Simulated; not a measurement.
# TiB2 (P6/mmm): phonons and vibrational spectra, part 2 of 2

Aim: the vibrations of TiB2 (P6/mmm), their spectra, and whether the structure is stable.

DFT PBEsol, scalar-relativistic, plane waves, PAW; PAW set soft_1.

So far. Step 3 (Tight relaxation): The forces vanish by symmetry and the pressure is -0.006 GPa, within the tolerances set. The cell now holds 8.37 Å³/atom. The relaxed cell has a = 3.017, c = 3.185 Å (conventional setting).

## 4. Linear response at the zone centre

The zone centre comes first: it holds the modes that light can see, as far as symmetry allows. No field response is asked, since the mesh shows no gap.

Contents of input.yaml:

```yaml
crystal:
  lattice:
    - [3.0172551895, 0.0, 0.0]
    - [-1.5086275948, 2.6130196438, 0.0]
    - [0.0, 0.0, 3.1847100654]
  atoms:
    - { symbol: Ti, position: [0.0, 0.0, 0.0] }
    - { symbol: B, position: [0.3333333333, 0.6666666667, 0.5] }
    - { symbol: B, position: [0.6666666667, 0.3333333333, 0.5] }
kpoints:
  mp_grid: { grid: [21, 21, 16] }
hamiltonian:
  xc: pbesol
  pseudopotentials: { kind: paw, paw: { folder: soft_1 }, xc_functional: pbe }
scf:
  occupations: { method: methfessel_paxton, width: 0.2 }
output:
  eigenvalues: true
phonons:
  method: dfpt
```

The run is started by

```bash
dft run input.yaml --threads 8 --pin off --max-ram 15360MiB --backend cpu --events-out ev --progress --plain --runs-dir out
```

Numbers of over 12 decimals in the logs are rounded to 6 here.

The program printed:

```text
zone centre: on kpoints.mp_grid the ground state, and the responses unless they are solved on pairs of k-points, stand on 1089 of the mesh's 7056 k-points, reduced under 4 symmetry operations, with k and −k counted as one. Each operation leaves every solved displacement unchanged or reverses it
[...]
Crystal: 3 atoms, lattice volume = 25.109 Å³
Basis set: ecut = 420 eV, 503 PW (Γ), exchange–correlation on 48×48×48 points (8 copies of the dense FFT grid, shifted against one another)
Bands: 13, of which v1, the nominal top of the filled ones, is band 9 counted from 1 (8 counted from 0)
Symmetry: 24 space group operations
k-points: 1089 of 7056 (irreducible under 4 space group operations, time reversal used)
[...]
SCF iter   1: F=—  HF=-2783.789342 eV  |F-HF|=—  |Δ(HF+E_count)|=         —  Δρ=1.08e-1  dr2=4.55e0  ethr=3.10e-3  ⟨swp⟩=4.3  Hψ=67234  notcnv=0
[...]
SCF iter   9: F=-2782.629281 eV  HF=-2782.629281 eV  |F-HF|=6.82e-12  |Δ(HF+E_count)|=  3.68e-11  S|Δr|=    0.00e0  Δρ=1.63e-7  dr2=7.91e-12  ethr=1.00e-12  ⟨swp⟩=5.1  Hψ=53142  notcnv=0
SCF 1 converged in 9 iterations: F = -2782.629281 eV  dr2 = 7.91e-12
[...]
DFPT response loops at Γ: preconditioner auto → Kerker (q_TF=auto, 2.581 Å⁻¹) (partly filled bands, converged f_vac=0.000); β = 1.00, the filter's whole step (`scf.mixing.beta` (0.50) is not read by the response loops under this deck's `scf.mixing.preconditioner`; to damp them name `kerker` or `kerker_dos`, under which they read `scf.mixing.beta`, and type it under 1.00, their step now; both keys bind the ground state too); Broyden in place of MSR1
SCF converged after 9 iterations
[...]
Free energy (F): -2782.629281 eV
[...]
Internal energy: -2782.629834 eV  (E = F + TS)
E sigma→0 (E₀):  -2782.629419 eV
Entropy (-TS):   0.000552 eV (0.184 meV/atom)
Fermi energy:    15.393669 eV
[...]
--- Band table (eV; the first three rows and the last of 1089) ---
  k-point 0: bands = [... 5 lower, 12.6463, 12.6463, 13.1551, 13.1797, 17.3320, 17.3320, 19.2051, 19.2051]
  k-point 1: bands = [... 5 lower, 12.3655, 12.6893, 12.6893, 13.9144, 17.1788, 17.1788, 19.1082, 19.1082]
  k-point 2: bands = [... 5 lower, 11.5229, 12.8176, 12.8176, 14.6039, 16.8096, 16.8096, 18.8296, 18.8296]
  k-point 1088: bands = [... 5 lower, 8.4365, 10.1376, 11.0112, 12.6543, 17.8753, 18.4568, 19.1710, 20.0939]
--- Phonons (Γ-DFPT): 4 representative perturbations + reference, on 1089 of 7056 k-points (Σ response iterations 12) ---
  k mesh reduced under 4 symmetry operations, with k and −k counted as one. Each operation leaves every solved displacement unchanged or reverses it
  ASR residual: 7.548e-5 → 0.000e0 eV/Å²; symmetrization residual: 9.771e-7 eV/Å²
  ASR residual per site (eV/Å²): 7.55e-5 2.55e-6 2.55e-6
  Γ frequencies (cm⁻¹): 0.00 0.00 0.00 526.11 526.11 530.14 559.79 900.23 900.23
  non-analytic LO–TO correction: not included (Born effective charges unavailable; polar crystals: no LO–TO splitting at Γ)
```

Run time: 36 s. Hardware: 8 threads of Intel Xeon at 2.70GHz, shared host; peak memory 1.5 GiB; 3 min of CPU time.

Numbers from this step:

* sum-rule residual before enforcement: 7.55e-5 eV/Å²
* point group: 6/mmm
* highest optical mode at the zone centre (no LO-TO term): 900.2 cm⁻¹
* lowest optical zone-centre mode: 526.1 cm⁻¹

Patterns of degenerate modes are one choice out of their space. The modes at Γ (shares of kinetic energy by element, %):

| mode | frequency (cm⁻¹) | symmetry | Ti % | B % |
| --- | --- | --- | --- | --- |
| 1 | 0.0 | acoustic | 69 | 31 |
| 2 | 0.0 | acoustic | 69 | 31 |
| 3 | 0.0 | acoustic | 69 | 31 |
| 4 | 526.1 | E1u | 31 | 69 |
| 5 | 526.1 | E1u | 31 | 69 |
| 6 | 530.1 | A2u | 31 | 69 |
| 7 | 559.8 | B1g | 0 | 100 |
| 8 | 900.2 | E2g | 0 | 100 |
| 9 | 900.2 | E2g | 0 | 100 |

Displacements in mode 5 (526.1 cm⁻¹), the largest set to 1:
```
Ti1  0.00 -0.45  0.00
B2   0.00  1.00  0.00
B3   0.00  1.00  0.00
```

Displacements in mode 8 (900.2 cm⁻¹), the largest set to 1:
```
Ti1  0.00  0.00  0.00
B2   0.04 -1.00  0.00
B3  -0.04  1.00  0.00
```

Before it was imposed, the acoustic sum rule was missed by 7.5e-5 eV/Å². Small misses are needed for a sound result but don't prove that mesh and cutoff are converged. The lowest optical mode is real, 526 cm⁻¹.

## 5. Response at finite wavevector

Stability and thermal properties need the whole zone. Linear response on a 3×3×4 q mesh gives force constants as far as a supercell of that size would.

Edit input.yaml of step 4 so:

```diff
@@ -20 +20,9 @@
   method: dfpt
+  qmesh: [3, 3, 4]
+  temperatures: { t_max: 1000, t_step: 50 }
+  qpath:
+    path:
+      - [[0.0, 0.0, 0.0], [0.5, 0.0, 0.0], [0.33333333, 0.33333333, 0.0], [0.0, 0.0, 0.0], [0.0, 0.0, 0.5], [0.5, 0.0, 0.5], [0.33333333, 0.33333333, 0.5], [0.0, 0.0, 0.5]]
+      - [[0.5, 0.0, 0.5], [0.5, 0.0, 0.0]]
+      - [[0.33333333, 0.33333333, 0.5], [0.33333333, 0.33333333, 0.0]]
+    npoints: 10
```

The program printed:

```text
Warning: phonons: the dynamical matrix that this run interpolates holds no multipole term above the dipole-dipole one, and a site of this crystal is no centre of inversion, so its interpolated transverse optical and acoustic branches and sound speeds can stay off near Gamma, and the density of states and the thermodynamics with them. What a run solves at a wave vector of phonons.qpoints, Gamma apart, where the deck admits one, is free of this, and under fd what a larger phonons.supercell samples
[...]
Crystal: 3 atoms, lattice volume = 25.109 Å³
Basis set: ecut = 420 eV, 503 PW (Γ), exchange–correlation on 48×48×48 points (8 copies of the dense FFT grid, shifted against one another)
Bands: 13, of which v1, the nominal top of the filled ones, is band 9 counted from 1 (8 counted from 0)
Symmetry: 24 space group operations
k-points: 432 of 7056
[...]
SCF iter   1: F=—  HF=-2783.789356 eV  |F-HF|=—  |Δ(HF+E_count)|=         —  Δρ=1.08e-1  dr2=4.55e0  ethr=3.10e-3  ⟨swp⟩=4.4  Hψ=26657  notcnv=0
[...]
SCF iter   9: F=-2782.629281 eV  HF=-2782.629281 eV  |F-HF|=8.19e-12  |Δ(HF+E_count)|=  3.64e-11  S|Δr|=    0.00e0  Δρ=1.62e-7  dr2=7.80e-12  ethr=1.00e-12  ⟨swp⟩=5.1  Hψ=21052  notcnv=0
SCF 1 converged in 9 iterations: F = -2782.629281 eV  dr2 = 7.80e-12
[...]
SCF iter   2: F=-2782.629281 eV  HF=-2782.629281 eV  |F-HF|=9.09e-13  |Δ(HF+E_count)|=   2.30e-8  S|Δr|=    0.00e0  Δρ=7.47e-8  dr2=1.67e-12  ethr=1.00e-12  ⟨swp⟩=3.2  Hψ=14613  notcnv=0
SCF 2 converged in 2 iterations: F = -2782.629281 eV  dr2 = 1.67e-12
phonons: the bands overlap, so this run is a metal and interpolates without the dipole-dipole term. If the crystal is really an insulator or semiconductor, its LO-TO splitting is missing
NSCF: frozen V_eff on 432 k-points
[...]
DFPT response loops at q = (0, 0, 0) (fractional): preconditioner auto → Kerker (q_TF=auto, 2.581 Å⁻¹) (partly filled bands, converged f_vac=0.000); β = 1.00, the filter's whole step (`scf.mixing.beta` (0.50) is not read by the response loops under this deck's `scf.mixing.preconditioner`; to damp them name `kerker` or `kerker_dos`, under which they read `scf.mixing.beta`, and type it under 1.00, their step now; both keys bind the ground state too); Broyden in place of MSR1
[...]
SCF converged after 9 iterations
[...]
Free energy (F): -2782.629281 eV
[...]
Internal energy: -2782.629834 eV  (E = F + TS)
E sigma→0 (E₀):  -2782.629419 eV
Entropy (-TS):   0.000552 eV (0.184 meV/atom)
Fermi energy:    15.393669 eV
[...]
--- Band table (eV; the first three rows and the last of 432) ---
  k-point 0: bands = [... 5 lower, 12.6463, 12.6463, 13.1551, 13.1797, 17.3320, 17.3320, 19.2051, 19.2051]
  k-point 1: bands = [... 5 lower, 12.3655, 12.6893, 12.6893, 13.9144, 17.1788, 17.1788, 19.1082, 19.1082]
  k-point 2: bands = [... 5 lower, 11.5229, 12.8176, 12.8176, 14.6039, 16.8096, 16.8096, 18.8296, 18.8296]
  k-point 431: bands = [... 5 lower, 6.7282, 9.6200, 12.1379, 12.1379, 18.0091, 19.8292, 19.8292, 20.0218]
--- Phonons (Γ-DFPT): 4 representative perturbations + reference (Σ response iterations 12) ---
  ASR residual: 7.385e-5 → 0.000e0 eV/Å²; symmetrization residual: 9.079e-7 eV/Å²
  ASR residual per site (eV/Å²): 7.38e-5 2.75e-6 2.75e-6
  Γ frequencies (cm⁻¹): 0.00 0.00 0.00 526.11 526.11 530.14 559.79 900.23 900.23
--- Phonons (arbitrary-q DFPT): 9 irreducible q on the 3×3×4 mesh ---
  q = [0.0000, 0.0000, 0.0000] (star 1, of the zone-centre solve; hermiticity 9.13e-8, symmetrization 2.25e-11): -0.00 -0.00 -0.00 526.11 526.11 530.14 559.79 900.23 900.23
  q = [0.0000, 0.0000, 0.2500] (star 2, 4 solved perturbations in 5408 linear systems a pass and spin channel, the states on 1936 of 7056 k-point pairs; hermiticity 7.77e-8, symmetrization 8.46e-10): 193.00 193.00 246.14 489.64 489.64 539.61 609.49 911.36 911.36
[...]
q = [0.0000, 0.3333, 0.0000] (star 6, 6 solved perturbations on 2079 of 7056 k-point pairs; hermiticity 8.83e-8, symmetrization 1.60e-10): 273.25 280.67 339.94 520.85 534.29 567.32 680.55 885.72 901.12
[...]
sum rule: each row above includes the acoustic sum rule's correction from the zone centre's row sums; it moved no ω² by more than (0.65 cm⁻¹)²
  mesh force constants: q→R imaginary residual 1.74e-16; ASR residual 7.385e-5 → 0.000e0 eV/Å²; symmetrization residual 2.132e-14 eV/Å²
  interpolated dispersion: 93 rows × 9 modes
  density of states and harmonic sums: on the 24×24×20 q-mesh, interpolated from the force constants of a 3×3×4 supercell (no non-analytic term)
  largest difference from the sums on the solved wave vectors: F 1.30e-2 eV, S 2.01e-5 and C_V 7.16e-6 eV/K
  zero-point energy: 0.311825 eV/cell   skipped modes (ω ≤ 0): 3   left out of the sums: 2.89e-5 of the cell's modes: C_V's classical limit lies that fraction below 3 k_B per atom; for a crystal, a wire or a layer, F and S can be off by more, and a phonons.interpolated_qmesh denser along its periods is the remedy for the sampling
```

Wall time 6.2 min (8 threads); peak memory 3.6 GiB.

This step gave:

- sum-rule residual before enforcement: 7.38e-5 eV/Å²
- lowest frequency on the path: 0 cm⁻¹
- highest frequency on the path or at a solved wavevector: 921.3 cm⁻¹
- mean frequency: 558.9 cm⁻¹
- Debye temperature (second moment): 1115 K
- logarithmic mean frequency: 512.7 cm⁻¹
- lowest mode on the q mesh (acoustic modes at Γ apart): 193 cm⁻¹
- zero-point energy per atom: 103.9 meV
- heat capacity at 300 K: 14.42 J/(mol atoms K)
- vibrational entropy at 300 K: 9.176 J/(mol atoms K)
- edges of the widest gap between branches, on path and mesh: 359.5, 431.1 cm⁻¹

Frequencies (cm⁻¹) solved at each irreducible wavevector; negative means imaginary. Frequencies by wavevector, by row:

| q in reciprocal lattice units | star | mode 1 | mode 2 | mode 3 | mode 4 | mode 5 | mode 6 | mode 7 | mode 8 | mode 9 |
| --- | --- | --- | --- | --- | --- | --- | --- | --- | --- | --- |
| 0 0 0 | 1 | 0 | 0 | 0 | 526.1 | 526.1 | 530.1 | 559.8 | 900.2 | 900.2 |
| 0 0 0.25 | 2 | 193 | 193 | 246.1 | 489.6 | 489.6 | 539.6 | 609.5 | 911.4 | 911.4 |
| 0 0 -0.5 | 1 | 304.4 | 304.4 | 348.1 | 431.1 | 431.1 | 526 | 628.2 | 914.6 | 914.6 |
| 0 0.3333 0 | 6 | 273.2 | 280.7 | 339.9 | 520.9 | 534.3 | 567.3 | 680.5 | 885.7 | 901.1 |
| 0 0.3333 0.25 | 12 | 283.5 | 304.6 | 345 | 517.6 | 550.9 | 586.1 | 677.1 | 888.5 | 889.9 |
| 0 0.3333 -0.5 | 6 | 300.6 | 335.1 | 339.4 | 511.7 | 562.2 | 608.9 | 675 | 877.2 | 895.4 |
| 0.3333 0.3333 0 | 2 | 343.9 | 343.9 | 351.4 | 549.1 | 549.1 | 645.9 | 761.9 | 761.9 | 921.3 |
| 0.3333 0.3333 0.25 | 4 | 334.8 | 334.8 | 341.1 | 563.6 | 563.6 | 637.9 | 764.6 | 764.6 | 913.2 |
| 0.3333 0.3333 -0.5 | 2 | 327 | 327 | 349.8 | 578.4 | 578.4 | 631.7 | 768 | 768 | 911.3 |

Interpolated from a 3×3×4 q mesh. The phonon branches at the labelled points (cm⁻¹):

| point | branch 1 | branch 2 | branch 3 | branch 4 | branch 5 | branch 6 | branch 7 | branch 8 | branch 9 |
| --- | --- | --- | --- | --- | --- | --- | --- | --- | --- |
| Γ | 0 | 0 | 0 | 526 | 526 | 530 | 560 | 900 | 900 |
| halfway | 225 | 225 | 305 | 520 | 535 | 565 | 607 | 893 | 911 |
| M | 311 | 332 | 360 | 526 | 529 | 570 | 806 | 842 | 876 |
| halfway | 323 | 341 | 355 | 535 | 564 | 576 | 783 | 805 | 905 |
| K | 344 | 344 | 351 | 549 | 549 | 646 | 762 | 762 | 921 |
| halfway | 253 | 256 | 322 | 537 | 537 | 564 | 622 | 899 | 901 |
| Γ | 0 | 0 | 0 | 526 | 526 | 530 | 560 | 900 | 900 |
| halfway | 193 | 193 | 246 | 490 | 490 | 540 | 610 | 911 | 911 |
| A | 304 | 304 | 348 | 431 | 431 | 526 | 628 | 915 | 915 |
| halfway | 299 | 330 | 332 | 488 | 553 | 598 | 617 | 896 | 901 |
| L | 304 | 341 | 346 | 532 | 572 | 597 | 786 | 820 | 891 |
| halfway | 312 | 340 | 345 | 572 | 578 | 591 | 771 | 803 | 903 |
| H | 327 | 327 | 350 | 578 | 578 | 632 | 768 | 768 | 911 |
| halfway | 301 | 333 | 333 | 516 | 557 | 613 | 622 | 886 | 901 |
| A | 304 | 304 | 348 | 431 | 431 | 526 | 628 | 915 | 915 |
| jump to L | 304 | 341 | 346 | 532 | 572 | 597 | 786 | 820 | 891 |
| halfway | 327 | 328 | 336 | 528 | 554 | 578 | 796 | 828 | 882 |
| M | 311 | 332 | 360 | 526 | 529 | 570 | 806 | 842 | 876 |
| jump to H | 327 | 327 | 350 | 578 | 578 | 632 | 768 | 768 | 911 |
| halfway | 335 | 335 | 341 | 564 | 564 | 638 | 765 | 765 | 913 |
| K | 344 | 344 | 351 | 549 | 549 | 646 | 762 | 762 | 921 |

The phonon branches as a text plot (rows in cm⁻¹):

```
    902 |*****   ***************************************   ******
    864 |     ***     *                *       **       ***
    825 |       **   *                  ***   *       *****
    787 |      *****                     *****        *****
    749 |     *    **                  **  **              ******
    710 |            **                       **
    672 |              *                        *
    633 |    *     **   *      ********     **   *****     ******
    595 |   *     *  **       *      *************    ***  *
    557 |***********************    ********* *****   ***** *****
    518 |*********      ******* ***** ****       * ********
    480 |                      **  * *            **
    441 |                        ****              ***
    403 |
    365 |     *********                 ** ****      *    ***   *
    326 |    ************       ********************* ***********
    288 |   * *        *       * *********      ******
    250 |  * *          **      *
    211 |   *                 **
    173 |  *             **   *
    134 | *
     96 |**               ** *
     58 |*                 *
     19 |                   *
         Γ      M   K       Γ     A      L   H      A|L   M|H   K
```

Tetrahedra on a 24×24×20 mesh, mean over bins of 10 cm-1. Interpolated from a 3×3×4 q mesh. The phonon density of states by wavenumber; read off at these points:

| wavenumber (cm⁻¹) | phonon density of states (1/cm⁻¹/cell) |
| --- | --- |
| 5 | 0 |
| 35 | 3.0e-5 |
| 65 | 1.8e-4 |
| 105 | 5.1e-4 |
| 135 | 9.2e-4 |
| 165 | 0.00149 |
| 195 | 0.00237 |
| 225 | 0.00375 |
| 255 | 0.00624 |
| 295 | 0.0192 |
| 325 | 0.0312 |
| 345 | 0.0580 |
| 355 | 0.00862 |
| 385 | 0 |
| 415 | 0 |
| 445 | 7.8e-4 |
| 485 | 0.00335 |
| 515 | 0.0121 |
| 535 | 0.0398 |
| 545 | 0.0379 |
| 565 | 0.0490 |
| 575 | 0.0318 |
| 605 | 0.0154 |
| 635 | 0.00385 |
| 675 | 0.00327 |
| 705 | 0.00407 |
| 735 | 0.00543 |
| 765 | 0.00594 |
| 795 | 0.00442 |
| 825 | 0.00667 |
| 865 | 0.00709 |
| 895 | 0.0490 |
| 905 | 0.0599 |
| 925 | 9.0e-5 |

The partial phonon density of states has structure finer than the step of the table below, so its rows give means over 25 cm⁻¹, whole bins alone (the curve runs from -10 to 959 cm⁻¹). Peaks (cm⁻¹: height): B 562.8: 0.0407, 904.1: 0.0506; Ti 337.4: 0.0558.

Phonopy on the run's constants, 21x21x17 mesh, Gaussian sigma 6.9 cm-1. Interpolated from a 3×3×4 q mesh. Partial phonon density of states against wavenumber; means over each step; values in 1/cm⁻¹/cell:

| wavenumber (cm⁻¹) | B | Ti |
| --- | --- | --- |
| 25 | 1.9e-6 | 6.4e-6 |
| 50 | 4.1e-5 | 9.1e-5 |
| 75 | 6.8e-5 | 1.6e-4 |
| 100 | 1.5e-4 | 3.6e-4 |
| 125 | 2.2e-4 | 5.5e-4 |
| 150 | 3.3e-4 | 9.0e-4 |
| 175 | 4.3e-4 | 0.00127 |
| 200 | 6.1e-4 | 0.00203 |
| 225 | 7.8e-4 | 0.00307 |
| 250 | 9.8e-4 | 0.00484 |
| 275 | 0.00123 | 0.00878 |
| 300 | 0.00164 | 0.0204 |
| 325 | 0.00118 | 0.0377 |
| 350 | 4.0e-4 | 0.0309 |
| 375 | 6.5e-6 | 6.3e-4 |
| 400 | 0 | 0 |
| 425 | 1.3e-4 | 2.8e-6 |
| 450 | 1.0e-3 | 6.4e-5 |
| 475 | 0.00234 | 2.5e-4 |
| 500 | 0.00579 | 7.8e-4 |
| 525 | 0.0218 | 0.00248 |
| 550 | 0.0351 | 0.00285 |
| 575 | 0.0325 | 9.6e-4 |
| 600 | 0.0179 | 1.6e-4 |
| 625 | 0.00848 | 7.7e-5 |
| 650 | 0.00318 | 5.0e-5 |
| 675 | 0.00320 | 3.9e-5 |
| 700 | 0.00387 | 3.6e-5 |
| 725 | 0.00489 | 3.2e-5 |
| 750 | 0.00639 | 3.0e-5 |
| 775 | 0.00566 | 2.2e-5 |
| 800 | 0.00473 | 2.4e-5 |
| 825 | 0.00599 | 3.5e-5 |
| 850 | 0.00670 | 2.9e-5 |
| 875 | 0.0131 | 4.4e-5 |
| 900 | 0.0414 | 1.1e-4 |
| 925 | 0.00775 | 1.7e-5 |

Harmonic thermodynamic functions per atom, from the density of states. Interpolated from a 3×3×4 q mesh. Thermodynamic functions, by row:

| T (K) | F_vib (meV/atom) | S (J/mol-atom/K) | C_V (J/mol-atom/K) |
| --- | --- | --- | --- |
| 0 | 103.9 | 0 | 0 |
| 50 | 103.9 | 0.057 | 0.215 |
| 100 | 103.8 | 0.728 | 2.338 |
| 200 | 101.3 | 4.411 | 9.087 |
| 300 | 94.28 | 9.176 | 14.42 |
| 400 | 82.33 | 13.83 | 17.8 |
| 500 | 65.77 | 18.04 | 19.89 |
| 600 | 45.09 | 21.79 | 21.22 |
| 700 | 20.74 | 25.14 | 22.11 |
| 800 | -6.89 | 28.13 | 22.72 |
| 900 | -37.47 | 30.83 | 23.15 |
| 1000 | -70.71 | 33.29 | 23.48 |

Harmonic mean-square displacement, third of the trace. Interpolated from a 3×3×4 q mesh. Mean square displacements, by row:

| T (K) | Ti1 U_eq (Å²) | B2 U_eq (Å²) | B3 U_eq (Å²) |
| --- | --- | --- | --- |
| 0 | 0.00114 | 0.00252 | 0.00252 |
| 100 | 0.00121 | 0.00256 | 0.00256 |
| 300 | 0.00197 | 0.00308 | 0.00308 |
| 600 | 0.00354 | 0.00461 | 0.00461 |

Symmetry leaves 9 wavevectors to solve. The lowest mode among them, the acoustic zeros apart, lies at q = (0, 0, 0.25) and is real, 193 cm⁻¹.

## 6. Outcome

```yaml
space_group_after_relaxation_within_0p01_a: P6/mmm
volume_per_atom: 8.37 Å³
electronic_character: no gap on this mesh
highest_optical_mode_at_the_zone_centre_no_lo_to_term: 900 cm⁻¹
lowest_optical_zone_centre_mode: 526 cm⁻¹
lowest_mode_on_the_q_mesh_acoustic_modes_at_gamma_apart: 193 cm⁻¹
highest_frequency_on_the_path_or_at_a_solved_wavevector: 921 cm⁻¹
zero_point_energy_per_atom: 104 meV
heat_capacity_at_300_k: 14.4 J/(mol atoms K)
vibrational_entropy_at_300_k: 9.18 J/(mol atoms K)
debye_temperature_second_moment: 1115 K
imaginary_modes_on_the_3x3x4_q_mesh: none
```

What this shows: The structure is a minimum as far as tested: no mode is imaginary at the 9 irreducible wavevectors of the 3×3×4 mesh, and the softest away from the acoustic zeros lies at 193 cm⁻¹. The optical modes at Γ span 526 to 900 cm⁻¹. The highest mode in this list at Γ, 900.2 cm⁻¹, is mostly motion of B (100 % of the kinetic energy). On the path and the mesh, the widest gap between branches runs from 360 to 431 cm⁻¹. With no gap, or one that is small against the smearing, the frequencies hang on the k mesh and the smearing, most of all near Kohn anomalies. The PAW files were made for PBE and serve the other functionals too. These are harmonic frequencies at zero temperature: anharmonic shifts, linewidths and thermal expansion are left out.

[Logs are printed without paths, hosts, clocks, repeated set-up lines and the standing remarks that a program may print on its own settings, such as how far it seeks lower states.]

[Hosts, paths, dates, database ids (printed as entryN), source tags and the programs' standing remarks are cut or masked in the printed files.]
